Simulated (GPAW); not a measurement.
**Local fields in the dielectric function of BeSe (F-43m)**

Aim: the dielectric function of BeSe (F-43m), with and without local fields.

Calculated with GPAW 26.7.0; LDA and many-body steps on it, plane waves.

This is a report of a sequence of runs, with most program output left out.

The database entry behind the starting cell differs from later determinations by our own check (about 1.3 % short), so it need not match the best structure at ambient conditions.

### 1. The structure

The structure is cubic, space group F-43m (No. 216). Conventional cell: a = 5.070 Å, b = 5.070 Å, c = 5.070 Å, α = 90.00°, β = 90.00°, γ = 90.00°. Be has 4 Se at 2.20 Å nearest. Nearest to Se lie 4 Be at 2.20 Å. Farther neighbours and most contacts between anions are not listed.

As a file:

```xyz
2
Lattice="0.0000 2.5350 2.5350 2.5350 0.0000 2.5350 2.5350 2.5350 0.0000" Properties=species:S:1:pos:R:3 pbc="T T T"
Be    0.0000    0.0000    0.0000
Se    1.2675    1.2675    1.2675
```

The cell and positions come from the Crystallography Open Database and are kept as given unless a step says otherwise.

### 2. Empty states on the mesh, 8×8×8 mesh, 43 bands

This step: GPAW 26.7.0; DFT, LDA, plane waves, PAW.

The sums over transitions need many empty states on a uniform mesh; this step solves for them.

run.py

```python
import json
import numpy as np
from gpaw.mpi import world
from gpaw import GPAW

calc = GPAW('gs.gpw').fixed_density(kpts={'size': (8, 8, 8), 'gamma': True},
    nbands=50,
    convergence={'bands': 43},
    txt='nscf.txt')
calc.write('full.gpw', mode='all')
res = {}
kpts = calc.get_ibz_k_points()
res['kpts'] = kpts
res['eigenvalues'] = [calc.get_eigenvalues(kpt=k) for k in range(len(kpts))]
res['n_electrons'] = calc.get_number_of_electrons()

if world.rank == 0:
    with open('result.json', 'w') as f:
        json.dump(res, f, default=lambda x: x.tolist())
```

Started as:

```
$ mpirun -n 4 gpaw python run.py
```

It took 13 s on 4 MPI ranks of Arm Neoverse V1, shared host; peak memory 0.64 GiB.

This step gave:

- gap: 2.383 eV
- k of the valence top: 0, 0, 0
- k of the conduction bottom: 0.5, 0.5, 0
- least direct gap: 4.491 eV
- k points computed: 29
- lowest point of the top converged band, above the valence top: 54.2245 eV

On this mesh the gap is 2.383 eV.

### 3. RPA response

The response function is computed on a frequency grid, with local fields up to the given cutoff.

This step: linear response, RPA, on LDA, plane waves, PAW.

run.py

```python
import json
import numpy as np
from gpaw.mpi import world
from gpaw.response.df import DielectricFunction

df = DielectricFunction('full.gpw',
    ecut=50,
    nbands=43,
    eta=0.2,
    frequencies={'type': 'nonlinear', 'domega0': 0.05, 'omega2': 10.0},
    intraband=False,
    txt='df.txt')
res = {'optical': {}, 'eels': []}
for d in 'x':
    y0, y = df.get_dielectric_function(direction=d, xc='RPA', filename=None)
    res['optical'][d] = [y0.real, y0.imag, y.real, y.imag]
res['w'] = df.get_frequencies()
for q_c in [[0.125, 0, 0], [0.25, 0, 0], [0.5, 0, 0], [0.75, 0, 0], [1.25, 0, 0]]:
    res['eels'].append(df.get_eels_spectrum(q_c=q_c, xc='RPA', filename=None))

if world.rank == 0:
    with open('result.json', 'w') as f:
        json.dump(res, f, default=lambda x: x.tolist())
```

Started as:

```
$ mpirun -n 4 gpaw python run.py
```

The job ended after 10 s (4 MPI ranks; peak memory 0.79 GiB).

Numbers from this step:

```yaml
eps_at_zero_frequency: 5.860
the_same_without_local_fields: 6.639
```

The static value is 5.86.

The ε₂ has structure finer than the step of the table below, so its rows give means over 2 eV, whole bins alone (the curve runs from 0 to 39.8 eV). Peaks (eV: height): xx, no local fields 6.2: 19.4; xx, local fields 6.2: 16.6.

RPA, broadening 0.2 eV. The ε₂ by photon energy; means over each step:

```tsv
photon energy (eV)	xx, no local fields	xx, local fields
2	0.146	0.120
4	1.67	1.37
6	13.3	10.7
8	9.10	8.23
10	2.36	2.33
12	1.72	1.90
14	0.897	0.972
16	0.622	0.677
18	0.463	0.513
20	0.301	0.359
22	0.159	0.236
24	0.145	0.184
26	0.114	0.152
28	0.100	0.149
30	0.0633	0.129
32	0.0556	0.126
34	0.0384	0.0936
36	0.0301	0.0831
38	0.0236	0.0651
```

The loss function, xx has structure finer than the step of the table below, so its rows give means over 1 eV, whole bins alone (the curve runs from 0 to 39.8 eV). Peaks (eV: height): 17.6: 2.27, 19.4: 2.99, 21.8: 2.95.

Optical limit, local fields. The loss function, xx by energy loss; means over each step:

energy loss (eV), loss function, xx and a bar:
```
        1       0.00 
        2       0.00 
        3       0.00 
        4       0.01 
        5       0.03 
        6       0.06 #
        7       0.11 #
        8       0.10 #
        9       0.11 #
       10       0.29 ####
       11       0.35 ####
       12       0.32 ####
       13       0.49 ######
       14       0.66 ########
       15       0.98 ############
       16       1.14 ##############
       17       1.76 ######################
       18       1.89 #######################
       19       2.44 ##############################
       20       2.32 ############################
       21       2.30 ############################
       22       2.34 #############################
       23       1.17 ##############
       24       0.91 ###########
       25       0.73 #########
       26       0.57 #######
       27       0.45 #####
       28       0.43 #####
       29       0.41 #####
       30       0.33 ####
       31       0.27 ###
       32       0.31 ####
       33       0.25 ###
       34       0.20 ##
       35       0.19 ##
       36       0.17 ##
       37       0.14 ##
       38       0.12 #
       39       0.11 #
```

The -Im 1/eps(q) has structure finer than the step of the table below, so its rows give means over 2 eV, whole bins alone (the curve runs from 0 to 39.8 eV). Peaks (eV: height): q = 0.268 1/A 19.2: 2.59, 21.8: 2.90; q = 0.537 1/A 21.6: 2.76; q = 1.073 1/A 21.4: 1.87; q = 1.610 1/A 21.6: 0.772, 29.2: 0.947; q = 2.683 1/A 11.6: 0.132, 32.2: 0.278, 36.0: 0.315.

RPA, local fields; q along the first reciprocal vector. Table of -Im 1/eps(q) by energy loss; means over each step:

```tsv
energy loss (eV)	q = 0.268 1/A	q = 0.537 1/A	q = 1.073 1/A	q = 1.610 1/A	q = 2.683 1/A
2	0.00254	0.00223	0.00152	0.00115	8.5e-4
4	0.00933	0.00885	0.00562	0.00433	0.00545
6	0.0428	0.0341	0.0216	0.0230	0.0315
8	0.118	0.0877	0.0556	0.0717	0.0765
10	0.206	0.157	0.135	0.153	0.106
12	0.386	0.378	0.231	0.163	0.117
14	0.616	0.540	0.387	0.205	0.110
16	1.11	0.906	0.447	0.225	0.120
18	1.84	1.44	0.607	0.333	0.130
20	2.36	2.11	1.17	0.497	0.142
22	2.26	2.28	1.53	0.641	0.155
24	1.06	1.24	1.28	0.645	0.165
26	0.628	0.791	1.17	0.764	0.206
28	0.456	0.546	1.03	0.881	0.231
30	0.354	0.410	0.822	0.905	0.258
32	0.262	0.296	0.478	0.862	0.256
34	0.190	0.211	0.334	0.704	0.270
36	0.133	0.136	0.203	0.529	0.287
38	0.0858	0.0943	0.153	0.356	0.296
```

### 4. ALDA response

This step: linear response, ALDA, on LDA, plane waves, PAW.

run.py, as its differences from that of step 3:

```diff
@@ -14,7 +14,7 @@
 for d in 'x':
-    y0, y = df.get_dielectric_function(direction=d, xc='RPA', filename=None)
+    y0, y = df.get_dielectric_function(direction=d, xc='ALDA', filename=None)
     res['optical'][d] = [y0.real, y0.imag, y.real, y.imag]
 res['w'] = df.get_frequencies()
-for q_c in [[0.125, 0, 0], [0.25, 0, 0], [0.5, 0, 0], [0.75, 0, 0], [1.25, 0, 0]]:
-    res['eels'].append(df.get_eels_spectrum(q_c=q_c, xc='RPA', filename=None))
+for q_c in [[0.5, 0, 0]]:
+    res['eels'].append(df.get_eels_spectrum(q_c=q_c, xc='ALDA', filename=None))
```

Started as:

```
$ mpirun -n 4 gpaw python run.py
```

The job ended after 4.9 s (4 MPI ranks; peak memory 0.79 GiB; 19 s of CPU time).

This step gave:

- ε at zero frequency: 6.219
- the same without local fields: 6.639

The static value is 6.22.

### 5. RPA response, local-field cutoff (8×8×8 mesh, 43 bands, screening to 100 eV, broadening 0.2 eV)

This step: linear response, RPA, on LDA, plane waves, PAW.

run.py, as its differences from that of step 4:

```diff
@@ -6,3 +6,3 @@
 df = DielectricFunction('full.gpw',
-    ecut=50,
+    ecut=100,
     nbands=43,
@@ -14,3 +14,3 @@
 for d in 'x':
-    y0, y = df.get_dielectric_function(direction=d, xc='ALDA', filename=None)
+    y0, y = df.get_dielectric_function(direction=d, xc='RPA', filename=None)
     res['optical'][d] = [y0.real, y0.imag, y.real, y.imag]
@@ -18,3 +18,3 @@
 for q_c in [[0.5, 0, 0]]:
-    res['eels'].append(df.get_eels_spectrum(q_c=q_c, xc='ALDA', filename=None))
+    res['eels'].append(df.get_eels_spectrum(q_c=q_c, xc='RPA', filename=None))
```

Started as:

```
$ mpirun -n 4 gpaw python run.py
```

Run time: 5.4 s. Hardware: 4 MPI ranks; peak memory 1.1 GiB; 21 s of CPU time.

Numbers from this step:

```yaml
eps_at_zero_frequency: 5.749
the_same_without_local_fields: 6.639
```

The static value is 5.75.

The ε₂ has structure finer than the step of the table below, so its rows give means over 2 eV, whole bins alone (the curve runs from 0 to 39.8 eV). Peaks (eV: height): xx, no local fields 6.2: 19.4; xx, local fields 6.2: 16.0, 7.8: 9.81.

RPA, broadening 0.2 eV. Table of ε₂ by photon energy; means over each step:

```tsv
photon energy (eV)	xx, no local fields	xx, local fields
2	0.146	0.114
4	1.67	1.27
6	13.3	10.2
8	9.10	8.32
10	2.36	2.38
12	1.72	1.96
14	0.897	0.999
16	0.622	0.692
18	0.463	0.522
20	0.301	0.368
22	0.159	0.244
24	0.145	0.184
26	0.114	0.152
28	0.100	0.149
30	0.0633	0.129
32	0.0556	0.125
34	0.0384	0.0935
36	0.0301	0.0832
38	0.0236	0.0650
```

### 6. RPA response, fewer bands (8×8×8 mesh, 9 bands, screening to 50 eV, broadening 0.2 eV)

run.py, as its differences from that of step 5:

```diff
@@ -6,4 +6,4 @@
 df = DielectricFunction('full.gpw',
-    ecut=100,
-    nbands=43,
+    ecut=50,
+    nbands=9,
     eta=0.2,
@@ -17,3 +17,3 @@
 res['w'] = df.get_frequencies()
-for q_c in [[0.5, 0, 0]]:
+for q_c in []:
     res['eels'].append(df.get_eels_spectrum(q_c=q_c, xc='RPA', filename=None))
```

Started as:

```
$ mpirun -n 4 gpaw python run.py
```

It took 3 s on 4 MPI ranks; peak memory 0.49 GiB.

This step gave:

* ε at zero frequency: 5.787
* the same without local fields: 6.500

### 7. RPA response, scissors (8×8×8 mesh, 43 bands, screening to 50 eV, broadening 0.2 eV)

run.py, as its differences from that of step 6:

```diff
@@ -7,3 +7,3 @@
     ecut=50,
-    nbands=9,
+    nbands=43,
     eta=0.2,
@@ -11,2 +11,3 @@
     intraband=False,
+    eshift=0.5,
     txt='df.txt')
```

Started as:

```
$ mpirun -n 4 gpaw python run.py
```

Run time: 3.7 s. Hardware: 4 MPI ranks; peak memory 0.49 GiB.

This step gave:

* ε at zero frequency: 5.546
* the same without local fields: 6.249

The static value is 5.55.

RPA, broadening 0.2 eV. Table of ε₂ by photon energy; read off at these points:

```tsv
photon energy (eV)	xx, no local fields	xx, local fields
0.0	0	0
1.0	0.0439	0.0363
2.0	0.102	0.0838
3.0	0.203	0.166
4.0	0.456	0.373
5.0	2.27	1.91
6.0	13.6	10.2
6.6	19.6	15.9
7.0	11.2	9.74
7.6	11.7	9.61
8.0	11.2	8.57
8.2	12.2	9.68
9.0	7.06	8.20
10.0	2.18	2.32
11.0	2.52	2.15
12.0	2.19	2.20
13.0	1.08	1.30
14.0	1.01	1.06
15.0	0.669	0.730
16.0	0.719	0.751
17.0	0.471	0.499
18.0	0.421	0.440
19.0	0.433	0.533
20.0	0.291	0.327
21.0	0.335	0.431
22.0	0.171	0.322
23.0	0.147	0.176
24.0	0.154	0.176
25.0	0.131	0.205
26.0	0.125	0.159
27.0	0.0989	0.148
28.0	0.111	0.153
29.0	0.0924	0.148
30.0	0.0644	0.144
31.0	0.0600	0.119
32.0	0.0629	0.124
33.0	0.0453	0.135
34.0	0.0405	0.101
35.0	0.0375	0.0873
36.0	0.0340	0.0981
37.0	0.0263	0.0657
38.0	0.0249	0.0710
39.0	0.0228	0.0647
```

### 8. RPA response, q off the mesh (8×8×8 mesh, 43 bands, screening to 30 eV, broadening 0.2 eV)

run.py, as its differences from that of step 7:

```diff
@@ -6,3 +6,3 @@
 df = DielectricFunction('full.gpw',
-    ecut=50,
+    ecut=30,
     nbands=43,
@@ -11,3 +11,2 @@
     intraband=False,
-    eshift=0.5,
     txt='df.txt')
@@ -18,3 +17,3 @@
 res['w'] = df.get_frequencies()
-for q_c in []:
+for q_c in [[0.137, 0, 0]]:
     res['eels'].append(df.get_eels_spectrum(q_c=q_c, xc='RPA', filename=None))
```

Started as:

```
$ mpirun -n 4 gpaw python run.py
```

It took 13 s on 4 MPI ranks; peak memory 0.77 GiB.

The run stopped with an error after 13 s.

The program's words: ValueError: Requested k-point is not on the grid. Please check that your q-points of interest are commensurate with the k-point grid.

The fault put into this input: q off the mesh.

### 9. The runs together

Times are wall times on 4 MPI ranks of Arm Neoverse V1, shared host, good to a factor of about two.

```tsv
run	ε(0)	without local fields	time
RPA response	5.86	6.64	10 s
ALDA response	6.22	6.64	4.9 s
RPA response, local-field cutoff (8×8×8 mesh, 43 bands, screening to 100 eV, broadening 0.2 eV)	5.75	6.64	5.4 s
RPA response, fewer bands (8×8×8 mesh, 9 bands, screening to 50 eV, broadening 0.2 eV)	5.79	6.50	3 s
RPA response, scissors (8×8×8 mesh, 43 bands, screening to 50 eV, broadening 0.2 eV)	5.55	6.25	3.7 s
```

### 10. What came out

| Quantity | Value |
| --- | --- |
| RPA response | ε(0) 5.86 |
| ALDA response | ε(0) 6.22 |
| RPA response, local-field cutoff (8×8×8 mesh, 43 bands, screening to 100 eV, broadening 0.2 eV) | ε(0) 5.75 |
| RPA response, fewer bands (8×8×8 mesh, 9 bands, screening to 50 eV, broadening 0.2 eV) | ε(0) 5.79 |
| RPA response, scissors (8×8×8 mesh, 43 bands, screening to 50 eV, broadening 0.2 eV) | ε(0) 5.55 |

**Reading.** In the optical limit the electronic ε(0) is 5.86, against 6.64 without local fields. ALDA response: ε(0) = 6.22. RPA response, local-field cutoff (8×8×8 mesh, 43 bands, screening to 100 eV, broadening 0.2 eV): ε(0) = 5.75. RPA response, fewer bands (8×8×8 mesh, 9 bands, screening to 50 eV, broadening 0.2 eV): ε(0) = 5.79. RPA response, scissors (8×8×8 mesh, 43 bands, screening to 50 eV, broadening 0.2 eV): ε(0) = 5.55. ε(0) converges slowly with a Γ-centred mesh, and this one is not shown settled. Unless a shift is named, the levels are those of the density functional, and only a kernel with a long-range part can bind an exciton.

[Paths, hosts, dates, memory and timing lines, banners, echoed tables and standing remarks are left out of the program output.]

[Logs are printed without paths, hosts, clocks, repeated set-up lines and the standing remarks that a program may print on its own settings, such as how far it seeks lower states.]

[Runs of the session that timed out or met a known fault of the program may be left out.]

[Hosts, paths, dates, database ids (printed as entryN), source tags and the programs' standing remarks are cut or masked in the printed files.]
